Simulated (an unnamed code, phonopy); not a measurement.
# Grüneisen parameters and expansion of NbC (Niobocarbide, Fm-3m), part 2 of 2

Aim: how the vibrations of NbC (Niobocarbide) shift with volume, and the expansion that follows.

unnamed code; DFT PBEsol, scalar-relativistic, plane waves, PAW; PAW set soft_1.

So far. Step 11 (Phonons, V/V0 1.03): No mode is imaginary beyond numerical noise at the solved wavevectors. The highest zone-centre mode (no LO–TO term) moved by -5.8 % for a volume change of +3.0 %. Step 12 (A cell at another volume, V/V0 0.97): The run ends at a pressure of 10.41 GPa.

### 13. Lattice dynamics at this volume, V/V0 0.97

input.yaml

```yaml
crystal:
  lattice:
    - [0.0, 2.2024069717, 2.2024069717]
    - [2.2024069717, 0.0, 2.2024069717]
    - [2.2024069717, 2.2024069717, 0.0]
  atoms:
    - { symbol: Nb, position: [0.0, 0.0, 0.0] }
    - { symbol: C, position: [0.5, 0.5, 0.5] }
kpoints:
  mp_grid: { grid: [16, 16, 16] }
hamiltonian:
  xc: pbesol
  pseudopotentials: { kind: paw, paw: { folder: soft_1 }, xc_functional: pbe }
scf:
  occupations: { method: methfessel_paxton, width: 0.2 }
  lower_state_search: "off"
output:
  eigenvalues: true
phonons:
  method: dfpt
  qmesh: [4, 4, 4]
  temperatures: { t_max: 1000, t_step: 50 }
  qpath:
    path:
      - [[0.0, 0.0, 0.0], [0.5, 0.0, 0.5], [0.625, 0.25, 0.625]]
      - [[0.375, 0.375, 0.75], [0.0, 0.0, 0.0], [0.5, 0.5, 0.5], [0.5, 0.25, 0.75], [0.5, 0.0, 0.5]]
    npoints: 10
```

The run is started by

```console
$ dft run input.yaml --threads 8 --pin off --max-ram 16384MiB --backend cpu --events-out ev --progress --plain --runs-dir out
```

The job ended after 3.7 min (8 threads of Arm Neoverse N1, shared host; peak memory 3.2 GiB; 27 min of CPU time).

No mode is imaginary beyond numerical noise at the solved wavevectors. The highest zone-centre mode (no LO–TO term) moved by +6.0 % for a volume change of -3.0 %.

### 14. Single point at a scaled cell, V/V0 1.05

The cell differs from the one that the last finished run ended in (a 3.115 → 3.198 Å, b 3.115 → 3.198 Å, c 3.115 → 3.198 Å).

input.yaml, the sections that differ from step 13:

```yaml
crystal:
  lattice:
    - [0.0, 2.2613620247, 2.2613620247]
    - [2.2613620247, 0.0, 2.2613620247]
    - [2.2613620247, 2.2613620247, 0.0]
  atoms:
    - { symbol: Nb, position: [0.0, 0.0, 0.0] }
    - { symbol: C, position: [0.5, 0.5, 0.5] }
output:
  forces: true
  stress: true
  eigenvalues: true
# kpoints, hamiltonian, scf: as in step 13
# phonons: removed
```

Elapsed: 1.1 s, on 8 threads; peak memory 0.34 GiB; 6.3 s of CPU time.

The run ends at a pressure of -14.09 GPa.

### 15. Lattice dynamics at this volume, V/V0 1.05

input.yaml, as its differences from that of step 14:

```diff
@@ -17,4 +17,11 @@
 output:
-  forces: true
-  stress: true
   eigenvalues: true
+phonons:
+  method: dfpt
+  qmesh: [4, 4, 4]
+  temperatures: { t_max: 1000, t_step: 50 }
+  qpath:
+    path:
+      - [[0.0, 0.0, 0.0], [0.5, 0.0, 0.5], [0.625, 0.25, 0.625]]
+      - [[0.375, 0.375, 0.75], [0.0, 0.0, 0.0], [0.5, 0.5, 0.5], [0.5, 0.25, 0.75], [0.5, 0.0, 0.5]]
+    npoints: 10
```

Run time: 3.8 min. Hardware: 8 threads; peak memory 3.3 GiB.

No LO-TO term. Phonon branches along the path, in cm⁻¹:

| point | branch 1 | branch 2 | branch 3 | branch 4 | branch 5 | branch 6 |
| --- | --- | --- | --- | --- | --- | --- |
| Γ | 0 | 0 | 0 | 493 | 493 | 493 |
| halfway | 151 | 151 | 179 | 496 | 496 | 587 |
| X | 195 | 195 | 217 | 513 | 513 | 553 |
| halfway | 190 | 206 | 217 | 519 | 526 | 542 |
| U | 169 | 208 | 213 | 520 | 533 | 553 |
| jump to K | 169 | 208 | 213 | 520 | 533 | 553 |
| halfway | 122 | 168 | 178 | 500 | 542 | 588 |
| Γ | 0 | 0 | 0 | 493 | 493 | 493 |
| halfway | 129 | 129 | 205 | 524 | 524 | 576 |
| L | 82 | 82 | 123 | 552 | 552 | 614 |
| halfway | 135 | 164 | 193 | 535 | 539 | 582 |
| W | 165 | 209 | 209 | 510 | 510 | 564 |
| halfway | 187 | 208 | 216 | 513 | 534 | 540 |
| X | 195 | 195 | 217 | 513 | 513 | 553 |

No mode is imaginary beyond numerical noise at the solved wavevectors. The highest zone-centre mode (no LO–TO term) moved by -9.6 % for a volume change of +5.0 %.

### 16. Mode Grüneisen parameters

This step: DFT PBEsol, scalar-relativistic, plane waves, PAW; PAW set soft_1 (phonopy 4.10.0).

Numbers from this step:

| Quantity | Value |
| --- | --- |
| share of modes with a negative Grüneisen parameter | 0 |

Mean Grüneisen, by row:

| T (K) | heat-capacity-weighted mean | root mean square |
| --- | --- | --- |
| 50 | 2.292 | 2.469 |
| 100 | 2.176 | 2.315 |
| 200 | 2.019 | 2.137 |
| 300 | 1.943 | 2.05 |
| 500 | 1.894 | 1.993 |
| 800 | 1.875 | 1.971 |

Mean mode Grueneisen parameter against wavenumber:

| wavenumber (cm⁻¹) | mean mode Grueneisen parameter |
| --- | --- |
| 11 | - |
| 33 | 1.15 |
| 55 | 0.527 |
| 77 | 1.28 |
| 98 | 1.24 |
| 120 | 2.56 |
| 142 | 2.89 |
| 164 | 2.48 |
| 186 | 2.16 |
| 208 | 1.81 |
| 230 | 1.69 |
| 252 | 1.91 |
| 274 | - |
| 296 | - |
| 317 | - |
| 339 | - |
| 361 | - |
| 383 | - |
| 405 | - |
| 427 | - |
| 449 | - |
| 470 | - |
| 492 | - |
| 514 | - |
| 536 | 1.84 |
| 558 | 1.76 |
| 580 | 1.61 |
| 602 | 1.51 |
| 624 | 1.41 |
| 646 | 1.37 |

Volume series, by row:

| V/V0 | V (Å³/atom) | pressure (GPa) | E - E0 (meV/atom) | gap (eV) | zero-point energy (meV/atom) | lowest on the path (cm⁻¹) | highest at Gamma without the LO-TO term (cm⁻¹) |
| --- | --- | --- | --- | --- | --- | --- | --- |
| 0.97 | 10.68 | 10.41 | 10.46 | 0 | 75.72 | 0 | 577.6 |
| 0.985 | 10.85 | 5.004 | 2.551 | 0 | 73.83 | 0 | 561.3 |
| 1 | 11.01 | 0.007 | 0 | 0 | 71.98 | 0 | 545.1 |
| 1.015 | 11.18 | -4.615 | 2.401 | 0 | 70.15 | 0 | 529.2 |
| 1.03 | 11.34 | -8.89 | 9.396 | 0 | 68.34 | 0 | 513.5 |
| 1.05 | 11.56 | -14.09 | 25.25 | 0 | 65.96 | 0 | 492.9 |

Optical frequency at Gamma without the LO-TO term, mode 4 against V/V0:

| V/V0 | optical frequency at Gamma without the LO-TO term, mode 4 (cm⁻¹) |
| --- | --- |
| 0.9700 | 578 |
| 0.9850 | 561 |
| 1.0000 | 545 |
| 1.0150 | 529 |
| 1.0300 | 514 |
| 1.0500 | 493 |

Grüneisen at points, by row:

| point | branch | frequency (cm⁻¹) | mode Grüneisen parameter |
| --- | --- | --- | --- |
| Γ | 4 | 545.1 | 1.96 |
| X | 1 | 207.9 | 1.24 |
| X | 3 | 242 | 1.95 |
| X | 4 | 561.1 | 1.76 |
| X | 6 | 596 | 1.53 |
| U | 1 | 189.4 | 2.18 |
| U | 2 | 228 | 1.75 |
| U | 3 | 233.4 | 1.64 |
| U | 4 | 564.4 | 1.64 |
| U | 5 | 577.4 | 1.58 |
| U | 6 | 596.6 | 1.52 |
| K | 1 | 189.4 | 2.18 |
| K | 2 | 228 | 1.75 |
| K | 3 | 233.4 | 1.64 |
| K | 4 | 564.4 | 1.64 |
| K | 5 | 577.4 | 1.58 |
| K | 6 | 596.6 | 1.52 |
| L | 1 | 112.9 | 5.19 |
| L | 3 | 154 | 4 |
| L | 4 | 596.5 | 1.54 |
| L | 6 | 656.1 | 1.32 |
| W | 1 | 189.2 | 2.6 |
| W | 2 | 227.1 | 1.51 |
| W | 4 | 555 | 1.7 |
| W | 6 | 605.5 | 1.42 |

### 17. Quasi-harmonic fit by phonopy

This step gave:

| Property | Result |
| --- | --- |
| volume expansion coefficient at 300 K | 17.91 1e-6/K |
| isothermal bulk modulus at 300 K | 306.6 GPa |
| C_P at 300 K | 18.68 J/mol-atom/K |
| Grüneisen parameter at 300 K | 1.988 |

Energy (each curve on its own zero) against volume; values in meV/atom:

| volume (Å³/atom) | static | F at 0 K | F at 300 K | F at 1300 K |
| --- | --- | --- | --- | --- |
| 10.683 | 10.5 | 15.2 | 17.6 | 34.9 |
| 10.848 | 2.55 | 5.39 | 6.93 | 17.7 |
| 11.013 | 0 | 0.98 | 1.61 | 5.71 |
| 11.179 | 2.4 | 1.55 | 1.2 | -1.55 |
| 11.344 | 9.4 | 6.74 | 5.36 | -4.45 |
| 11.564 | 25.2 | 20.2 | 17.4 | -2.24 |

Phonopy-qha, vinet fit of F(V) at each temperature; no electronic free energy. Qha vinet, by row:

| T (K) | fitted volume (Å³/atom) | alpha_V (1e-6/K) | B_T (GPa) | C_P (J/mol-atom/K) | Grueneisen |
| --- | --- | --- | --- | --- | --- |
| 100 | 11.08 | 7.75 | 313.3 | 7.335 | 2.196 |
| 150 | 11.08 | 11.36 | 311.9 | 11.16 | 2.125 |
| 200 | 11.09 | 14.11 | 310.3 | 14.3 | 2.057 |
| 250 | 11.1 | 16.26 | 308.5 | 16.79 | 2.013 |
| 300 | 11.11 | 17.91 | 306.6 | 18.68 | 1.988 |
| 350 | 11.12 | 19.18 | 304.6 | 20.1 | 1.973 |
| 400 | 11.13 | 20.18 | 302.5 | 21.16 | 1.964 |
| 450 | 11.14 | 20.98 | 300.4 | 21.98 | 1.96 |
| 500 | 11.15 | 21.66 | 298.2 | 22.63 | 1.959 |
| 550 | 11.17 | 22.24 | 296 | 23.14 | 1.959 |
| 600 | 11.18 | 22.76 | 293.8 | 23.57 | 1.961 |
| 650 | 11.19 | 23.22 | 291.5 | 23.92 | 1.964 |
| 700 | 11.2 | 23.66 | 289.2 | 24.22 | 1.968 |
| 750 | 11.22 | 24.07 | 286.9 | 24.49 | 1.973 |
| 800 | 11.23 | 24.46 | 284.5 | 24.72 | 1.978 |
| 850 | 11.25 | 24.84 | 282.1 | 24.93 | 1.983 |
| 900 | 11.26 | 25.21 | 279.7 | 25.12 | 1.989 |
| 950 | 11.27 | 25.58 | 277.2 | 25.3 | 1.996 |
| 1000 | 11.29 | 25.95 | 274.7 | 25.47 | 2.002 |
| 1050 | 11.3 | 26.32 | 272.2 | 25.63 | 2.009 |
| 1100 | 11.32 | 26.7 | 269.7 | 25.78 | 2.016 |
| 1150 | 11.33 | 27.08 | 267.1 | 25.93 | 2.024 |
| 1200 | 11.35 | 27.46 | 264.5 | 26.07 | 2.031 |
| 1250 | 11.36 | 27.86 | 261.9 | 26.22 | 2.039 |

The volume expansion coefficient, phonopy-qha, Vinet by temperature:

| temperature (K) | volume expansion coefficient, phonopy-qha, Vinet (1e-6/K) |
| --- | --- |
| 75 | 5.26 |
| 100 | 7.75 |
| 150 | 11.4 |
| 175 | 12.8 |
| 200 | 14.1 |
| 225 | 15.3 |
| 275 | 17.1 |
| 300 | 17.9 |
| 325 | 18.6 |
| 375 | 19.7 |
| 400 | 20.2 |
| 425 | 20.6 |
| 475 | 21.3 |
| 500 | 21.7 |
| 525 | 22.0 |
| 550 | 22.2 |
| 600 | 22.8 |
| 625 | 23 |
| 650 | 23.2 |
| 700 | 23.7 |
| 725 | 23.9 |
| 750 | 24.1 |
| 800 | 24.5 |
| 825 | 24.6 |
| 850 | 24.8 |
| 875 | 25.0 |
| 925 | 25.4 |
| 950 | 25.6 |
| 975 | 25.8 |
| 1025 | 26.1 |
| 1050 | 26.3 |
| 1075 | 26.5 |
| 1125 | 26.9 |
| 1150 | 27.1 |
| 1175 | 27.3 |
| 1200 | 27.5 |
| 1250 | 27.9 |
| 1275 | 28.1 |

The fit gives a volume expansion of 17.9 × 10⁻⁶/K at 300 K.

### 18. Results

```yaml
volume_expansion_coefficient_at_300_k: 17.91 1e-6/K
isothermal_bulk_modulus_at_300_k: 306.6 GPa
c_p_at_300_k: 18.68 J/mol-atom/K
grueneisen_parameter_at_300_k: 1.988
mean_mode_grueneisen_parameter_at_300_k: 1.94
```

Near room temperature NbC (Niobocarbide) expands by 17.9 × 10⁻⁶/K in volume by PBEsol, with C_P = 18.7 J/(mol K) per mole of atoms and B_T = 307 GPa. C_P at room temperature is 75 % of the classical 3R an atom, so the stiffest modes are still partly frozen out. The fit leaves out the electrons' free energy, which adds to C_P and to the expansion of a metal at high temperature. The heat-capacity-weighted Grüneisen parameter goes from 2.29 at 50 K to 1.88 at 800 K. Weighting γ by the density of states and each mode's heat capacity at 300 K, modes below 220 cm⁻¹ give about 60 % of the sum of γC that drives the expansion, those up to 440 cm⁻¹ 10 % and the rest 30 %. Among the labelled points γ is largest for branch 1 at L (113 cm⁻¹, 5.2) and smallest for branch 1 at X (208 cm⁻¹, 1.2). The PAW files were made for PBE and are used here under another functional, for which the program regenerates the frozen cores.

[Logs are printed without paths, hosts, clocks, repeated set-up lines and the standing remarks that a program may print on its own settings, such as how far it seeks lower states.]

[Hosts, paths, dates, database ids (printed as entryN), source tags and the programs' standing remarks are cut or masked in the printed files.]

[A step with changed settings may run another functional than the one named; its input shows which.]

[Of the runs on displaced cells, only some may be shown.]
